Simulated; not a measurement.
# ZrO2 (P2_1/c): the host for defect calculations

Aim: the runs on the perfect crystal ZrO2 (P2_1/c) that a defect calculation needs first.

Method: plane-wave PAW DFT, PBEsol; relaxation of the host's cell and atoms; PAW set soft_1, in the first sound run; inputs show where later runs differ.

## (1) The structure

It takes space group P2_1/c (No. 14, monoclinic). Conventional cell: a = 5.154 Å, b = 5.228 Å, c = 5.330 Å, α = 90.00°, β = 99.44°, γ = 90.00°. Zr has 7 O at 2.06 to 2.26 Å nearest. O has 3 Zr at 2.06 to 2.16 Å nearest. O has 4 Zr at 2.16 to 2.26 Å nearest. Farther neighbours and most contacts between anions are not listed.

## (2) Host cell relaxation

Lattice and positions are set free, within the symmetry that the program keeps.

Contents of cell/input.yaml:

```yaml
crystal:
  lattice:
    - [5.1539878, 0.0, 0.0]
    - [0.0, 5.2281087, 0.0]
    - [-0.873866, 0.0, 5.2575678]
  atoms:
    - { symbol: Zr, position: [0.72369083, 0.95785343, 0.79040241] }
    - { symbol: Zr, position: [0.72369083, 0.54214657, 0.29040241] }
    - { symbol: Zr, position: [0.27630917, 0.45785343, 0.70959759] }
    - { symbol: Zr, position: [0.27630917, 0.04214657, 0.20959759] }
    - { symbol: O, position: [0.0692086, 0.16628806, 0.84382813] }
    - { symbol: O, position: [0.0692086, 0.33371194, 0.34382813] }
    - { symbol: O, position: [0.55069697, 0.25742044, 0.02139567] }
    - { symbol: O, position: [0.44930303, 0.75742044, 0.47860433] }
    - { symbol: O, position: [0.55069697, 0.24257956, 0.52139567] }
    - { symbol: O, position: [0.44930303, 0.74257956, 0.97860433] }
    - { symbol: O, position: [0.9307914, 0.66628806, 0.65617187] }
    - { symbol: O, position: [0.9307914, 0.83371194, 0.15617187] }
basis:
  ecutwfc: 420
  xc_grid: 2
hamiltonian:
  xc: pbesol
  pseudopotentials: { kind: paw, paw: { folder: soft_1 }, xc_functional: pbe }
kpoints:
  mp_grid: { grid: [6, 6, 5] }
scf:
  occupations: { method: fixed }
  max_iter: 100
relax:
  f_tol: 0.005
  max_steps: 60
  cell: {}
output:
  forces: true
  stress: true
checkpoint:
  write: "../cell.run"
  compress: false
  write_wavefunctions: false
  write_every: 100000
```

Run with:

```console
dft run input.yaml --threads 32 --pin off --max-ram 84787MiB --backend cpu --events-out ev --progress --plain --runs-dir out
```

Numbers of over 12 decimals in the logs are rounded to 6 here.

Output:

```text
[... repeated set-up lines and file paths are left out, and long positions are rounded to six places ...]
Engine: dft, aarch64-unknown-linux-gnu
Pseudopotentials: kind: paw
Pseudopotential: Zr, paw, valence charge 12, recommended cutoff 420 eV (normal), soft_1/Zr.paw
Pseudopotential: O, paw, valence charge 6, recommended cutoff 420 eV (normal), soft_1/O.paw
Functional definition: PBEsol
  exchange = pbesol_x
  correlation = pbesol_c
Crystal: 12 atoms, lattice volume = 141.668 Å³
Basis set: ecut = 420 eV, 2769 PW (Γ), exchange–correlation on 72×72×72 points (8 copies of the dense FFT grid, shifted against one another)
Bands: 60, of which v1, the nominal top of the filled ones, is band 48 counted from 1 (47 counted from 0)
Symmetry: 4 space group operations
Space group: P21/c (ITA 14), of the structure as read, at distance tolerance 5.2e-5 Å
k-points: 64 of 180
Non-local potential: Zr, projectors of the file, l = 0: 3, l = 1: 2, l = 2: 2, l = 3: 1
Non-local potential: O, projectors of the file, l = 0: 2, l = 1: 2, l = 2: 1
PAW form: soft (Blöchl's): semilocal exchange-correlation on the pseudo side does not see the compensation charge
PAW frozen core: Zr, regenerated for the run's functional, and the local potential with it (the file was generated under x = pbe(κ = 0.804, μ = 0.219515), c = pbe(β = 0.066725))
PAW frozen core: O, regenerated for the run's functional, and the local potential with it (the file was generated under x = pbe(κ = 0.804, μ = 0.219515), c = pbe(β = 0.066725))
PAW one-centre angular grid: Zr, 590 points (default); XC on 64 Gauss nodes
PAW one-centre angular grid: O, 110 points (default); XC on 64 Gauss nodes
Initial density: superposition of atomic densities (chi_scale 0.1, normalization cell, long waves kept (reshape's long-wave potential 0.02 eV rms))
Initial wavefunctions: pseudopotential atomic-orbital guess
Functional: x = pbesol(κ = 0.804, μ = 0.123457), c = pbesol(β = 0.046)
SCF iter   1: F=—  HF=-21023.573452 eV  |Δ(HF+E_count)|=         —  Δρ=5.12e-2  dr2=3.31e0  Hψ=12670
preconditioner: auto → Resta (q_TF=auto, 2.557 Å⁻¹)  ε∞=4.1  [insulator: Δε(μ)=3.447 eV  Ē_g=16.696 eV  n_scr=34 (ndim 8)  ℏωp=29.3 eV  f_vac=0.000  ε∞_Penn≈4.1]
SCF iter   2: F=—  HF=-21023.316006 eV  |Δ(HF+E_count)|=   2.57e-1  Δρ=3.02e-2  dr2=1.10e0  Hψ=4499
SCF iter   3: F=—  HF=-21023.238275 eV  |Δ(HF+E_count)|=   7.77e-2  Δρ=1.37e-2  dr2=2.74e-1  Hψ=5163
automatic band count: iteration 3 solves 57 bands in place of 60: the levels show a gap, and the empty bands left out lie too high to hold charge; the band table lists the bands solved (type scf.n_extra_bands for more)
[...]
automatic band count: iteration 6 solves 56 bands in place of 57: the levels show a gap, and the empty bands left out lie too high to hold charge; the band table lists the bands solved (type scf.n_extra_bands for more)
[...]
SCF 1 converged in 9 iterations: F = -21023.195216 eV  dr2 = 3.92e-8
  greatest PAW one-centre occupation: 0.996 electrons in one spin orbital (limit 2), on the Zr atom at site 2 (counted from 0), in its partial waves of l = 0
relax step   1: F+E_penalty+E_count = -21023.19521624 eV  Δ(F+E_penalty+E_count) = +0.000e0 eV  max|allowed force component| = 6.885e-2 eV/Å  Δτ_max = 0.0000 Å  P = -3.245 GPa  Ω = 141.668 Å³  (9 SCF iters, dr2 threshold 1.00e-7 eV, accepted)
[... the SCF cycles and remarks between the steps are left out from here to the last step ...]
relax step   2: F+E_penalty+E_count = -21023.22150294 eV  Δ(F+E_penalty+E_count) = -2.629e-2 eV  max|allowed force component| = 4.276e-2 eV/Å  Δτ_max = 0.0075 Å  P = +0.820 GPa  Ω = 139.136 Å³  energy of the carried Pulay correction = +6.635e-3 eV  (7 SCF iters, dr2 threshold 1.20e-6 eV, accepted)
relax step   3: F+E_penalty+E_count = -21023.22199173 eV  Δ(F+E_penalty+E_count) = -4.888e-4 eV  max|allowed force component| = 2.300e-2 eV/Å  Δτ_max = 0.0041 Å  P = +0.045 GPa  Ω = 139.650 Å³  energy of the carried Pulay correction = +5.278e-3 eV  (5 SCF iters, dr2 threshold 1.20e-6 eV, accepted)
relax step   4: F+E_penalty+E_count = -21023.22208264 eV  Δ(F+E_penalty+E_count) = -9.092e-5 eV  max|allowed force component| = 1.424e-2 eV/Å  Δτ_max = 0.0015 Å  P = -0.043 GPa  Ω = 139.687 Å³  energy of the carried Pulay correction = +5.180e-3 eV  (5 SCF iters, dr2 threshold 6.17e-8 eV, accepted)
relax step   5: F+E_penalty+E_count = -21023.22242749 eV  Δ(F+E_penalty+E_count) = -3.448e-4 eV  max|allowed force component| = 7.269e-3 eV/Å  Δτ_max = 0.0068 Å  P = -0.013 GPa  Ω = 139.636 Å³  energy of the carried Pulay correction = +5.315e-3 eV  (5 SCF iters, dr2 threshold 6.07e-8 eV, accepted)
relax step   6: F+E_penalty+E_count = -21023.22257861 eV  Δ(F+E_penalty+E_count) = -1.511e-4 eV  max|allowed force component| = 2.901e-3 eV/Å  Δτ_max = 0.0059 Å  P = +0.007 GPa  Ω = 139.590 Å³  energy of the carried Pulay correction = +5.435e-3 eV  (7 SCF iters, dr2 threshold 3.30e-9 eV, accepted)
relax step   7: F+E_penalty+E_count = -21023.21756268 eV  Δ(F+E_penalty+E_count) = +5.016e-3 eV  max|allowed force component| = 2.878e-3 eV/Å  Δτ_max = 0.0000 Å  P = -0.064 GPa  Ω = 139.590 Å³  stress off target by 9.82e-2 GPa  SCF on the basis re-selected at this cell (its energy is not comparable with the rows above)  (6 SCF iters)
relax step   8: F+E_penalty+E_count = -21023.21772368 eV  Δ(F+E_penalty+E_count) = -1.610e-4 eV  max|allowed force component| = 8.827e-4 eV/Å  Δτ_max = 0.0022 Å  P = -0.003 GPa  Ω = 139.538 Å³  energy of the carried Pulay correction = +1.384e-4 eV  (5 SCF iters, dr2 threshold 2.41e-8 eV, accepted)
iter 1 solved again at ethr=2.64e-8 eV; its pass at ethr=3.10e-3 eV (dr2=2.53e-5 eV) is discarded
SCF iter   1: F=—  HF=-21023.217615 eV  |Δ(HF+E_count)|=         —  Δρ=3.50e-6  dr2=5.24e-9  Hψ=23593
[...]
SCF iter   2: F=—  HF=-21023.217600 eV  |Δ(HF+E_count)|=   1.48e-5  Δρ=2.11e-6  dr2=1.89e-9  Hψ=8168
SCF iter   3: F=—  HF=-21023.217600 eV  |Δ(HF+E_count)|=  6.26e-10  Δρ=9.66e-7  dr2=4.54e-10  Hψ=5474
SCF iter   4: F=-21023.217600 eV  HF=-21023.217600 eV  |Δ(HF+E_count)|=  3.42e-10  Δρ=4.27e-7  dr2=1.17e-10  Hψ=12516
SCF 9 converged in 4 iterations: F = -21023.217600 eV  dr2 = 1.17e-10
relax step   9: F+E_penalty+E_count = -21023.21760048 eV  Δ(F+E_penalty+E_count) = +1.232e-4 eV  max|allowed force component| = 8.783e-4 eV/Å  Δτ_max = 0.0000 Å  P = -0.004 GPa  Ω = 139.538 Å³  stress off target by 9.22e-3 GPa  SCF on the basis re-selected at this cell (its energy is not comparable with the rows above)  (4 SCF iters)
basis re-selected at this cell: Δ(F+E_penalty+E_count) = +1.232e-4 eV, ΔP = -0.001 GPa vs the last step (what re-selecting the basis moved, of the pressure what is left beyond the Pulay correction that the steps carried, after the strain that the cell walked [...]
SCF converged after 4 iterations
Free energy (F): -21023.217600 eV
Harris-Foulkes:  -21023.217600 eV  (|F-HF|=7.28e-11)
Internal energy: -21023.217600 eV  (E = F + TS)
E sigma→0 (E₀):  -21023.217600 eV
Fermi energy:    10.443514 eV
--- Per-component energies (eV) ---
  E_band       = -364.935257
  E_kinetic    = 2618.861194
  E_local      = -4937.112920  (includes V_loc(G=0)·N_el)
  E_nonlocal   = 714.969169
  E_hartree    = 1713.918799
  E_xc         = -1187.478877
  E_vxc        = -1464.820940  (∫ρ·V_xc dr)
  E_paw        = -12892.315588  (= ΣΔE_a)
  E_vpaw       = -724.675367  (= ΣTr[D̂ρ^β])
  E_aug_tail   = 0.006124  (compensation charges beyond the density's cutoff)
  E_ewald      = -7055.010688
  E_core_change = 0.945187  (= ΣΔE_core)
  E_smearing   = -0.000000  (= −TS)
  E_closure    = 0.000000  (closes the sum)
  Σ components = -21023.217600   (vs F -21023.217600, Δ=0.00e0)
--- Forces (eV/Å), atoms counted from 1 ---
  atom   1  Zr    -0.00001619     0.00002240     0.00003174
  atom   2  Zr    -0.00001619    -0.00002240     0.00003174
  atom   3  Zr     0.00001619     0.00002240    -0.00003174
  atom   4  Zr     0.00001619    -0.00002240    -0.00003174
  atom   5  O      0.00087826     0.00052906    -0.00005930
  atom   6  O      0.00087826    -0.00052906    -0.00005930
  [... 6 more lines of this table ...]
  max |Σ_I F_I| component: 1.08e-19 eV/Å
--- Stress (GPa, compression-positive) ---
       -0.004629       0.000000       0.001078
        0.000000       0.002552      -0.000000
        0.001078      -0.000000      -0.008966
  P = ⅓ Tr σ = -0.0037 GPa (-0.037 kbar)
--- Relaxed structure (7 steps of the walk, 7 accepted, 2 SCFs on fresh bases) ---
  F+E_penalty+E_count = -21023.21760048 eV   max|allowed force component| = 8.783e-4 eV/Å   (the final SCF, on the basis selected at the relaxed cell)
  cell:  # Å, volume = 139.5384 Å³
    - [5.127911, 7.896387117218791e-19, -0.00711243]
    - [8.009947207500079e-19, 5.211223, 5.83106576552739e-18]
    - [-0.876700, 5.730038007028475e-18, 5.222937]
  atoms:
    - { symbol: Zr, position: [0.722848, 0.956728, 0.790526] }
    - { symbol: Zr, position: [0.722848, 0.543272, 0.290526] }
    - { symbol: Zr, position: [0.277152, 0.456728, 0.709474] }
    - { symbol: Zr, position: [0.277152, 0.043272, 0.209474] }
    - { symbol: O, position: [0.069978, 0.163527, 0.841349] }
    - { symbol: O, position: [0.069978, 0.336473, 0.341349] }
  [... 6 more lines of this table ...]
```

Wall time 9.1 s (32 threads of Arm Neoverse V2, shared host); peak memory 1.6 GiB.

Step by step:

| step | energy less that of the first step (eV) | largest force component (eV/Å) | pressure (GPa) | volume (Å³) |
| --- | --- | --- | --- | --- |
| 1 | 0.0000 | 0.0688 | -3.25 | 141.67 |
| 2 | -0.0263 | 0.0428 | 0.82 | 139.14 |
| 3 | -0.0268 | 0.0230 | 0.04 | 139.65 |
| 4 | -0.0269 | 0.0142 | -0.04 | 139.69 |
| 5 | -0.0272 | 0.0073 | -0.01 | 139.64 |
| 6 | -0.0274 | 0.0029 | 0.01 | 139.59 |
| 7 | -0.0223 | 0.0029 | -0.06 | 139.59 |
| 8 | -0.0225 | 0.0009 | 0.00 | 139.54 |
| 9* | -0.0224 | 0.0009 | 0.00 | 139.54 |

Relaxation steps marked * repeat the geometry before them on a plane-wave basis chosen anew for their cell, so energy and pressure can jump there. The log counts 2 steps on a newly chosen plane-wave basis, not all of them marked here; energy and pressure can jump at such steps.

The run keeps the 4 symmetry operations that it works with, so distortions that break them were not tested.

```csv
cell as run,before,after,change
a (Å),5.154,5.128,-0.5 %
b (Å),5.228,5.211,-0.3 %
c (Å),5.330,5.296,-0.6 %
β (°),99.44,99.61,+0.2 %
volume (Å³/atom),11.81,11.63,-1.5 %
```

The atoms that moved most (Å, as changes of fractional coordinates times the final cell):

| atom | dx | dy | dz | length |
| --- | --- | --- | --- | --- |
| O12 | -0.006 | 0.014 | 0.013 | 0.020 |
| O11 | -0.006 | -0.014 | 0.013 | 0.020 |
| O6 | 0.006 | 0.014 | -0.013 | 0.020 |
| O5 | 0.006 | -0.014 | -0.013 | 0.020 |
| Zr2 | -0.004 | 0.006 | 0.001 | 0.007 |
| Zr1 | -0.004 | -0.006 | 0.001 | 0.007 |
| Zr4 | 0.004 | 0.006 | -0.001 | 0.007 |
| Zr3 | 0.004 | -0.006 | -0.001 | 0.007 |

Numbers from this step:

```
pressure : -0.003681 GPa
```

The relaxation ends with a largest force component of 8.8e-4 eV/Å and a pressure of 0.00 GPa.

## (3) Dielectric tensors of the host

The response to a uniform electric field gives the electronic dielectric tensor.

This step: plane-wave PAW DFPT, PBEsol; dielectric tensors, Born charges and zone-centre modes of the host; PAW set soft_1.

Contents of eps/input.yaml:

```yaml
crystal:
  lattice:
    - [5.1279110277, 0.0, -0.0071124332]
    - [0.0, 5.2112233296, 0.0]
    - [-0.8767000182, 0.0, 5.2229367212]
  atoms:
    - { symbol: Zr, position: [0.7228482474, 0.9567280627, 0.7905263111] }
    - { symbol: Zr, position: [0.7228482474, 0.5432719373, 0.2905263111] }
    - { symbol: Zr, position: [0.2771517526, 0.4567280627, 0.7094736889] }
    - { symbol: Zr, position: [0.2771517526, 0.0432719373, 0.2094736889] }
    - { symbol: O, position: [0.0699776041, 0.1635265403, 0.8413487427] }
    - { symbol: O, position: [0.0699776041, 0.3364734597, 0.3413487427] }
    - { symbol: O, position: [0.5513388487, 0.257717972, 0.0204877835] }
    - { symbol: O, position: [0.4486611513, 0.757717972, 0.4795122165] }
    - { symbol: O, position: [0.5513388487, 0.242282028, 0.5204877835] }
    - { symbol: O, position: [0.4486611513, 0.742282028, 0.9795122165] }
    - { symbol: O, position: [0.9300223959, 0.6635265403, 0.6586512573] }
    - { symbol: O, position: [0.9300223959, 0.8364734597, 0.1586512573] }
basis:
  ecutwfc: 420
hamiltonian:
  xc: pbesol
  pseudopotentials: { kind: paw, paw: { folder: soft_1 }, xc_functional: pbe }
kpoints:
  mp_grid: { grid: [5, 5, 5] }
scf:
  occupations: { method: fixed }
  max_iter: 100
phonons:
  method: dfpt
  dielectric: true
  rigid_motions: translations
```

Output:

```text
[...]
Crystal: 12 atoms, lattice volume = 139.538 Å³
Basis set: ecut = 420 eV, 2735 PW (Γ), exchange–correlation on 72×72×72 points (8 copies of the dense FFT grid, shifted against one another)
Bands: 60, of which v1, the nominal top of the filled ones, is band 48 counted from 1 (47 counted from 0)
Symmetry: 4 space group operations
k-points: 63 of 125 (irreducible under 1 space group operation, time reversal used)
[...]
SCF iter   1: F=—  HF=-21023.645739 eV  |Δ(HF+E_count)|=         —  Δρ=5.20e-2  dr2=3.43e0  Hψ=12561
[...]
SCF iter   2: F=—  HF=-21023.354042 eV  |Δ(HF+E_count)|=   2.92e-1  Δρ=3.06e-2  dr2=1.13e0  Hψ=4486
[...]
SCF iter  11: F=-21023.217622 eV  HF=-21023.217622 eV  |Δ(HF+E_count)|=   1.01e-9  Δρ=1.78e-7  dr2=4.66e-11  Hψ=24190
SCF 1 converged in 11 iterations: F = -21023.217622 eV  dr2 = 4.66e-11
[...]
NSCF: frozen V_eff on 9 k-points
DFPT response loops at Γ: preconditioner auto → Resta (q_TF=auto, 2.563 Å⁻¹)  ε∞=4.1 (no band partly filled); β = 1.00, the filter's whole step (`scf.mixing.beta` (0.50) is not read by the response loops at its default; [...]
── the response to a field inside a basis, on 6×6×6 k-points: an SCF that follows is theirs, and a resumed run solves both again ──
Bands: 49, of which v1, the nominal top of the filled ones, is band 48 counted from 1 (47 counted from 0)
k-points: 54 of 216
[...]
Eigensolver: Dense (54 Hₖ)
SCF iter   1: F=—  HF=-21023.002509 eV  |Δ(HF+E_count)|=         —  Δρ=6.39e-4  dr2=1.65e-4
[...]
SCF iter   5: F=-21023.002627 eV  HF=-21023.002627 eV  |Δ(HF+E_count)|=   3.69e-7  Δρ=4.63e-6  dr2=3.06e-8
SCF 1 converged in 5 iterations: F = -21023.002627 eV  dr2 = 3.06e-8
[...]
SCF converged after 11 iterations
[...]
296.27      1             2.9674
        307.35      1             0.0000
        308.48      1            71.9672
        312.73      1             0.0000
        324.38      1             0.0000
        337.52      1             0.0000
        340.78      1            30.3558
        348.62      1            55.2014
        375.43      1             0.0000
        377.33      1             0.0000
        390.24      1            52.0728
        404.15      1            30.2886
        458.99      1             0.0000
        467.57      1            18.4960
        475.21      1            30.8654
        479.77      1             0.0000
        525.21      1             0.0000
        536.05      1             0.0000
        560.89      1            14.4301
        591.76      1             0.0000
        617.77      1             0.0000
        625.98      1             0.1252
        703.25      1            18.1508
        736.11      1             0.0000
  optical modes at Γ + LO–TO along q̂ = [1.0000, 0.0000, 0.0000]:
      ω (cm⁻¹)  modes    IR ((D/Å)²/amu)
        106.77      1             0.0000
        167.86      1             0.0000
        174.00      1             0.0000
        175.19      1             0.0654
        183.06      1             0.0000
        219.49      1             0.0000
        233.70      1             6.0826
        238.28      1             0.0081
        249.09      1            19.3778
        296.80      1             0.4778
        307.35      1             0.0000
        312.73      1             0.0000
        324.38      1             0.0000
        337.52      1             0.0000
        340.78      1            30.3558
        348.40      1            50.7283
[...]
optical modes at Γ + LO–TO along q̂ = [0.0000, 1.0000, 0.0000]:
      ω (cm⁻¹)  modes    IR ((D/Å)²/amu)
[...]
optical modes at Γ + LO–TO along q̂ = [0.0000, 0.0000, 1.0000]:
      ω (cm⁻¹)  modes    IR ((D/Å)²/amu)
[...]
467.57      1            18.4960
        471.47      1            29.4440
        479.77      1             0.0000
        525.21      1             0.0000
        536.05      1             0.0000
        560.89      1            14.4301
        591.76      1             0.0000
        617.77      1             0.0000
        625.98      1             0.1252
        654.51      1            90.1963
        706.79      1            24.6425
        736.11      1             0.0000
```

The job ended after 45 s (32 threads; peak memory 3 GiB).

Reading the cycles: dr2 is the Hartree energy of the density residual (eV), the measure of convergence; HF is the Harris–Foulkes estimate of the energy, which meets the free energy F at convergence.

Electronic dielectric tensor:

```
5.40 0.00 0.17
0.00 5.46 0.00
0.17 0.00 5.07
```

Static dielectric tensor:

```
23.33  0.00  1.23
 0.00 21.49  0.00
 1.23  0.00 17.10
```

The principal values of the electronic dielectric tensor are 5.00, 5.46 and 5.47. The principal values of the static dielectric tensor are 16.87, 21.49 and 23.57.

(Part 1 of 2 ends here.)

[Logs are printed without paths, hosts, clocks, repeated set-up lines and the standing remarks that a program may print on its own settings, such as how far it seeks lower states.]

[Hosts, paths, dates, database ids (printed as entryN), source tags and the programs' standing remarks are cut or masked in the printed files.]

[Runs of the host that timed out are not shown.]

[For some hosts the program warned that the k-mesh of the response run may be too coarse for force constants and the static dielectric constant; such warnings are not always shown.]
